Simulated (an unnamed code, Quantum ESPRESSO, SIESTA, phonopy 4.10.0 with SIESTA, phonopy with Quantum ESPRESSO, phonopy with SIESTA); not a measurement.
# CsCaH3 (Pm-3m): modes at Γ in several programs, part 2 of 2

Aim: the zone-centre modes of CsCaH3 (Pm-3m) from the forces on displaced atoms, in more than one program.

Quantum ESPRESSO 7.5; DFT LDA, scalar-relativistic, plane waves, JTH PAW pseudopotentials (first level; the others are named where they enter).

So far. Step 2 (A probe with smearing): A gap of 2.8 eV opens on this mesh, so the crystal is taken as an insulator; the start stands at -2.4 GPa. Step 5 (From forces to phonons, Quantum ESPRESSO LDA (own cell)): The lowest optical mode at Γ lies at 118 cm⁻¹.

## Step 7: Displaced cells, SIESTA LDA DZP (own cell)

Level of this step: DFT LDA, numerical atomic orbitals (DZP), PseudoDojo norm-conserving pseudopotentials converted to PSML (SIESTA).

File forces.py:

```python
import os
import numpy as np
from ase.io import read, write
from ase.units import Rydberg
from ase.calculators.siesta import Siesta
from ase.calculators.siesta.parameters import Species
from glob import glob

def calculator(label):
    return Siesta(label='siesta', directory=label, command='mpirun -n 4 siesta < PREFIX.fdf > PREFIX.out', xc='PW92', basis_set='DZP',
                  energy_shift=0.02 * Rydberg, mesh_cutoff=800 * Rydberg, spin='non-polarized', pseudo_path=os.path.abspath('pseudo'), symlink_pseudos=True,
                  species=[Species(symbol=e, basis_set='DZP', pseudopotential=e + '.psml') for e in ['Cs', 'Ca', 'H']],
                  fdf_arguments={'kgrid.MonkhorstPack': ['4 0 0 0.0', '0 4 0 0.0', '0 0 4 0.0'], 'SCF.DM.Tolerance': 1e-6, 'MaxSCFIterations': 200, 'SCF.MustConverge': True,
                                 'ElectronicTemperature': '0.01 eV', 'SCF.Mixer.Weight': 0.2, 'SCF.Mixer.History': 8, 'Diag.ParallelOverK': True,
                                 'Grid.CellSampling': ['0.5 0.5 0.0', '0.5 0.0 0.5', '0.0 0.5 0.5']})

forces = []
for name in sorted(glob('POSCAR-*')):
    atoms = read(name, format='vasp')
    atoms.calc = calculator(name.replace('POSCAR', 'disp'))
    forces.append(atoms.get_forces())
    print(name, 'energy', round(atoms.get_potential_energy(), 6), 'eV  largest force', round(float(abs(forces[-1]).max()), 5), 'eV/A', flush=True)
np.save('forces.npy', np.array(forces))
```

File POSCAR:

```
Cs Ca H 
 1.0000000000000000
     4.5211405999999972    0.0000000000000000    0.0000000000000000
     0.0000000000000000    4.5211405999999972    0.0000000000000000
     0.0000000000000000    0.0000000000000000    4.5211405999999972
 Cs  Ca  H  
   1   1   3
Direct
  0.0000000000000000  0.0000000000000000  0.0000000000000000
  0.5000000000000000  0.5000000000000000  0.5000000000000000
  0.5000000000000000  0.0000000000000000  0.5000000000000000
  0.0000000000000000  0.5000000000000000  0.5000000000000000
  0.5000000000000000  0.5000000000000000  0.0000000000000000
```

File displace.py:

```python
import phonopy
from phonopy.interface.calculator import read_crystal_structure, write_supercells_with_displacements

cell, info = read_crystal_structure('POSCAR', interface_mode='vasp')
ph = phonopy.Phonopy(cell, supercell_matrix=[1, 1, 1], primitive_matrix='P')
ph.generate_displacements(distance=0.02)
write_supercells_with_displacements('vasp', ph.supercell, ph.supercells_with_displacements)
ph.save('phonopy_disp.yaml')
print(len(ph.supercells_with_displacements), 'displaced supercells of', len(ph.supercell), 'atoms')
```

On the command line:

```bash
> python displace.py
> python forces.py
```

The program printed:

```text
POSCAR-001 energy -1735.28851 eV  largest force 0.04346 eV/A
POSCAR-002 energy -1735.287379 eV  largest force 0.15665 eV/A
POSCAR-003 energy -1735.288214 eV  largest force 0.09171 eV/A
```

Numbers from this step:

```yaml
net_force_left_over_by_displaced_cell: 4.00e-5, 2.80e-4, 0 eV/Å
```

The largest force components lie between 0.043 and 0.16 eV/Å.

## Step 8: From forces to phonons, SIESTA LDA DZP (own cell)

File phonons.py:

```python
import numpy as np
import phonopy

ph = phonopy.load('phonopy_disp.yaml', produce_fc=False, is_nac=False)
f = np.load('forces.npy')
ph.forces = f - f.mean(axis=1, keepdims=True)
ph.produce_force_constants()
ph.symmetrize_force_constants()
ph.run_qpoints([[0, 0, 0]])
print('THz', np.round(ph.qpoints.frequencies[0], 3))
ph.set_irreps([0, 0, 0], degeneracy_tolerance=0.05)
ph.show_irreps()
```

On the command line:

```bash
> python phonons.py
```

The program printed:

```text
THz [-0.    -0.     0.     4.011  4.011  4.011 13.894 13.894 13.894 14.118
 14.118 14.118 40.111 40.111 40.111]

-------------------------------
  Irreducible representations
-------------------------------
q-point: [0. 0. 0.]
Point group: m-3m
Point group at q-point: m-3m

Original rotation matrices:

     1         2         3         4         5         6
 --------  --------  --------  --------  --------  --------
  1  0  0  -1  0  0   0 -1  0   0  1  0  -1  0  0   1  0  0
  0  1  0   0 -1  0   1  0  0  -1  0  0   0 -1  0   0  1  0
  0  0  1   0  0 -1   0  0  1   0  0 -1   0  0  1   0  0 -1

     7         8         9        10        11        12
 --------  --------  --------  --------  --------  --------
  0  1  0   0 -1  0   1  0  0  -1  0  0   0 -1  0   0  1  0
 -1  0  0   1  0  0   0 -1  0   0  1  0  -1  0  0   1  0  0
  0  0  1   0  0 -1   0  0 -1   0  0  1   0  0 -1   0  0  1

    13        14        15        16        17        18
 --------  --------  --------  --------  --------  --------
 -1  0  0   1  0  0   0  1  0   0 -1  0   0  0  1   0  0 -1
  0  1  0   0 -1  0   1  0  0  -1  0  0   1  0  0  -1  0  0
  0  0 -1   0  0  1   0  0 -1   0  0  1   0  1  0   0 -1  0

    19        20        21        22        23        24
 --------  --------  --------  --------  --------  --------
  0  0  1   0  0 -1   0  0  1   0  0 -1   0  0  1   0  0 -1
  0 -1  0   0  1  0  -1  0  0   1  0  0   0  1  0   0 -1  0
  1  0  0  -1  0  0   0 -1  0   0  1  0  -1  0  0   1  0  0

    25        26        27        28        29        30
 --------  --------  --------  --------  --------  --------
  0  0 -1   0  0  1   0  0 -1   0  0  1   0  0 -1   0  0  1
  1  0  0  -1  0  0   0 -1  0   0  1  0  -1  0  0   1  0  0
  0 -1  0   0  1  0  -1  0  0   1  0  0   0  1  0   0 -1  0

    31        32        33        34        35        36
 --------  --------  --------  --------  --------  --------
  0  0 -1   0  0  1   0  1  0   0 -1  0   1  0  0  -1  0  0
[...]
37        38        39        40        41        42
 --------  --------  --------  --------  --------  --------
[...]
43        44        45        46        47        48
 --------  --------  --------  --------  --------  --------
[...]
Transformation matrix:

 1.000  0.000  0.000
 0.000  1.000  0.000
 0.000  0.000  1.000

Rotation matrices after transformation matrix:

     E         i        C4        S4       C4^2       sgh
 --------  --------  --------  --------  --------  --------
[...]
C4        S4       C4^2       sgh       C2        sgd
 --------  --------  --------  --------  --------  --------
[...]
C4^2       sgh       C2        sgd       C3        S6
 --------  --------  --------  --------  --------  --------
[...]
C2        sgd       C3        S6        C4        S4
 --------  --------  --------  --------  --------  --------
[...]
C3        S6        C2        sgd       C3        S6
 --------  --------  --------  --------  --------  --------
[...]
C4        S4        C3        S6        C4        S4
 --------  --------  --------  --------  --------  --------
[...]
0  1  0   0 -1  0   0  0  1   0  0 -1   0  0  1   0  0 -1
  1  0  0  -1  0  0   1  0  0  -1  0  0   0 -1  0   0  1  0

    C3        S6        C2        sgd       C3        S6
 --------  --------  --------  --------  --------  --------
  0 -1  0   0  1  0  -1  0  0   1  0  0   0 -1  0   0  1  0
  0  0  1   0  0 -1   0  0  1   0  0 -1   0  0 -1   0  0  1
 -1  0  0   1  0  0   0  1  0   0 -1  0   1  0  0  -1  0  0

    C2        sgd       C3        S6        C4        S4
 --------  --------  --------  --------  --------  --------
 -1  0  0   1  0  0   0  1  0   0 -1  0   1  0  0  -1  0  0
  0  0 -1   0  0  1   0  0 -1   0  0  1   0  0 -1   0  0  1
  0 -1  0   0  1  0  -1  0  0   1  0  0   0  1  0   0 -1  0

Character table:

  1 (  -0.000): T1u
    ( 3,   0.0) ( 3, 180.0) ( 1,   0.0) ( 1, 180.0) ( 1, 180.0) ( 1,   0.0)
    ( 1,   0.0) ( 1, 180.0) ( 1, 180.0) ( 1,   0.0) ( 1, 180.0) ( 1,   0.0)
    ( 1, 180.0) ( 1,   0.0) ( 1, 180.0) ( 1,   0.0) ( 0,   0.0) ( 0,   0.0)
    ( 1, 180.0) ( 1,   0.0) ( 0,   0.0) ( 0,   0.0) ( 1,   0.0) ( 1, 180.0)
    ( 0,   0.0) ( 0,   0.0) ( 1, 180.0) ( 1,   0.0) ( 0,   0.0) ( 0,   0.0)
    ( 1,   0.0) ( 1, 180.0) ( 0,   0.0) ( 0,   0.0) ( 1,   0.0) ( 1, 180.0)
    ( 0,   0.0) ( 0,   0.0) ( 1, 180.0) ( 1,   0.0) ( 0,   0.0) ( 0,   0.0)
    ( 1, 180.0) ( 1,   0.0) ( 0,   0.0) ( 0,   0.0) ( 1,   0.0) ( 1, 180.0)

  4 (   4.011): T1u
    ( 3,   0.0) ( 3, 180.0) ( 1,   0.0) ( 1, 180.0) ( 1, 180.0) ( 1,   0.0)
    ( 1,   0.0) ( 1, 180.0) ( 1, 180.0) ( 1,   0.0) ( 1, 180.0) ( 1,   0.0)
    ( 1, 180.0) ( 1,   0.0) ( 1, 180.0) ( 1,   0.0) ( 0,   0.0) ( 0,   0.0)
    ( 1, 180.0) ( 1,   0.0) ( 0,   0.0) ( 0,   0.0) ( 1,   0.0) ( 1, 180.0)
    ( 0,   0.0) ( 0,   0.0) ( 1, 180.0) ( 1,   0.0) ( 0,   0.0) ( 0,   0.0)
    ( 1,   0.0) ( 1, 180.0) ( 0,   0.0) ( 0,   0.0) ( 1,   0.0) ( 1, 180.0)
    ( 0,   0.0) ( 0,   0.0) ( 1, 180.0) ( 1,   0.0) ( 0,   0.0) ( 0,   0.0)
    ( 1, 180.0) ( 1,   0.0) ( 0,   0.0) ( 0,   0.0) ( 1,   0.0) ( 1, 180.0)

  7 (  13.894): T2u
[...]
10 (  14.118): T1u
[...]
13 (  40.111): T1u
    ( 3,   0.0) ( 3, 180.0) ( 1,   0.0) ( 1, 180.0) ( 1, 180.0) ( 1,   0.0)
    ( 1,   0.0) ( 1, 180.0) ( 1, 180.0) ( 1,   0.0) ( 1, 180.0) ( 1,   0.0)
    ( 1, 180.0) ( 1,   0.0) ( 1, 180.0) ( 1,   0.0) ( 0,   0.0) ( 0,   0.0)
    ( 1, 180.0) ( 1,   0.0) ( 0,   0.0) ( 0,   0.0) ( 1,   0.0) ( 1, 180.0)
    ( 0,   0.0) ( 0,   0.0) ( 1, 180.0) ( 1,   0.0) ( 0,   0.0) ( 0,   0.0)
    ( 1,   0.0) ( 1, 180.0) ( 0,   0.0) ( 0,   0.0) ( 1,   0.0) ( 1, 180.0)
    ( 0,   0.0) ( 0,   0.0) ( 1, 180.0) ( 1,   0.0) ( 0,   0.0) ( 0,   0.0)
    ( 1, 180.0) ( 1,   0.0) ( 0,   0.0) ( 0,   0.0) ( 1,   0.0) ( 1, 180.0)
```

Numbers from this step:

```
highest optical zone-centre mode (no LO-TO term) : 1338 cm⁻¹
lowest optical zone-centre mode                  : 133.8 cm⁻¹
```

No LO-TO term; unit eigenvectors of the mass-weighted matrix. The modes at Γ (shares of kinetic energy by element, %):

| mode | frequency (cm⁻¹) | symmetry | Cs % | Ca % | H % |
| --- | --- | --- | --- | --- | --- |
| 1 | 0.0 | T1u | 76 | 23 | 2 |
| 2 | 0.0 | T1u | 76 | 23 | 2 |
| 3 | 0.0 | T1u | 76 | 23 | 2 |
| 4 | 133.8 | T1u | 24 | 71 | 4 |
| 5 | 133.8 | T1u | 24 | 71 | 4 |
| 6 | 133.8 | T1u | 24 | 71 | 4 |
| 7 | 463.5 | T2u | 0 | 0 | 100 |
| 8 | 463.5 | T2u | 0 | 0 | 100 |
| 9 | 463.5 | T2u | 0 | 0 | 100 |
| 10 | 470.9 | T1u | 0 | 4 | 96 |
| 11 | 470.9 | T1u | 0 | 4 | 96 |
| 12 | 470.9 | T1u | 0 | 4 | 96 |
| 13 | 1338.0 | T1u | 0 | 2 | 98 |
| 14 | 1338.0 | T1u | 0 | 2 | 98 |
| 15 | 1338.0 | T1u | 0 | 2 | 98 |

The highest optical mode goes from 1110 cm⁻¹ in the first level to 1338 cm⁻¹, in a cell 3.6 % larger, far more than the cell should explain.

## Step 9: Side by side: Quantum ESPRESSO LDA JTH PAW 40 (own cell) and SIESTA LDA DZP (own cell)

Both runs label their modes, so like is set beside like.

Numbers from this step:

| Item | Value |
| --- | --- |
| root-mean-square difference | 114.8 cm⁻¹ |
| largest difference | 227.5 cm⁻¹ |

Optical modes, paired by symmetry label. Frequencies side by side, by row:

| q (reciprocal lattice) | mode | Quantum ESPRESSO LDA JTH PAW 40 (own cell) (cm⁻¹) | SIESTA LDA DZP (own cell) (cm⁻¹) |
| --- | --- | --- | --- |
| 0 0 0 | 4 | 118.1 | 133.8 |
| 0 0 0 | 5 | 118.1 | 133.8 |
| 0 0 0 | 6 | 118.1 | 133.8 |
| 0 0 0 | 7 | 436.9 | 463.5 |
| 0 0 0 | 8 | 436.9 | 463.5 |
| 0 0 0 | 9 | 436.9 | 463.5 |
| 0 0 0 | 10 | 465.3 | 470.9 |
| 0 0 0 | 11 | 465.3 | 470.9 |
| 0 0 0 | 12 | 465.3 | 470.9 |
| 0 0 0 | 13 | 1110 | 1338 |
| 0 0 0 | 14 | 1110 | 1338 |
| 0 0 0 | 15 | 1110 | 1338 |

The largest difference on the solved modes is 227.5 cm⁻¹, 20 % of the first level's highest frequency, on a mode that goes from 1110 to 1338 cm⁻¹. With one functional a miss of this size is no scatter between programs: it points to the atomic-orbital basis or the pseudopotentials of the second run.

## Step 10: The ladder

Results are set side by side.

Optical modes at the zone centre, no LO-TO term. Levels:

| level | volume (Å³/atom) | highest (cm⁻¹) | median (cm⁻¹) | lowest optical (cm⁻¹) | imaginary modes |
| --- | --- | --- | --- | --- | --- |
| Quantum ESPRESSO LDA JTH PAW 40 (own cell) | 17.83 | 1110 | 451.1 | 118.1 | 0 |
| SIESTA LDA DZP (own cell) | 18.48 | 1338 | 467.2 | 133.8 | 0 |

The highest mode spans 1110.5 to 1338.0 cm⁻¹ over the rows.

## Step 11: Results

| Item | Value |
| --- | --- |
| space group after relaxation | Pm-3m |
| highest and lowest optical mode, Quantum ESPRESSO LDA JTH PAW 40 (own cell) | 1110 and 118 cm⁻¹ |
| highest and lowest optical mode, SIESTA LDA DZP (own cell) | 1338 and 134 cm⁻¹ |
| highest optical zone-centre mode (no LO-TO term) (first level) | 1110 cm⁻¹ |

In words: With Quantum ESPRESSO LDA the optical modes of CsCaH3 at the zone centre run from 118 to 1110 cm⁻¹, so it is stable at Γ. Without the LO-TO term the highest polar mode is the transverse one. Each in its own relaxed cell, SIESTA LDA DZP misses Quantum ESPRESSO LDA JTH PAW 40 by 10 % of its highest frequency (root mean square). No row of the table has an imaginary mode at the zone centre; other wavevectors were not solved. No LO-TO term was added to the displaced-cell results, so polar modes near Γ lack their splitting. These are harmonic frequencies at zero temperature: anharmonic shifts and linewidths and thermal expansion are left out. Spin-orbit coupling is left out, which can matter for the heavy elements here. The unnamed code's run uses PAW files made for PBE under another functional. The structure comes from a database and need not be the phase that is stable at ambient conditions.

[Host names and launcher messages were left out of these logs when they were recorded.]

[Logs are printed without paths, hosts, clocks, repeated set-up lines and the standing remarks that a program may print on its own settings, such as how far it seeks lower states.]

[Hosts, paths, dates, database ids (printed as entryN), source tags and the programs' standing remarks are cut or masked in the printed files.]
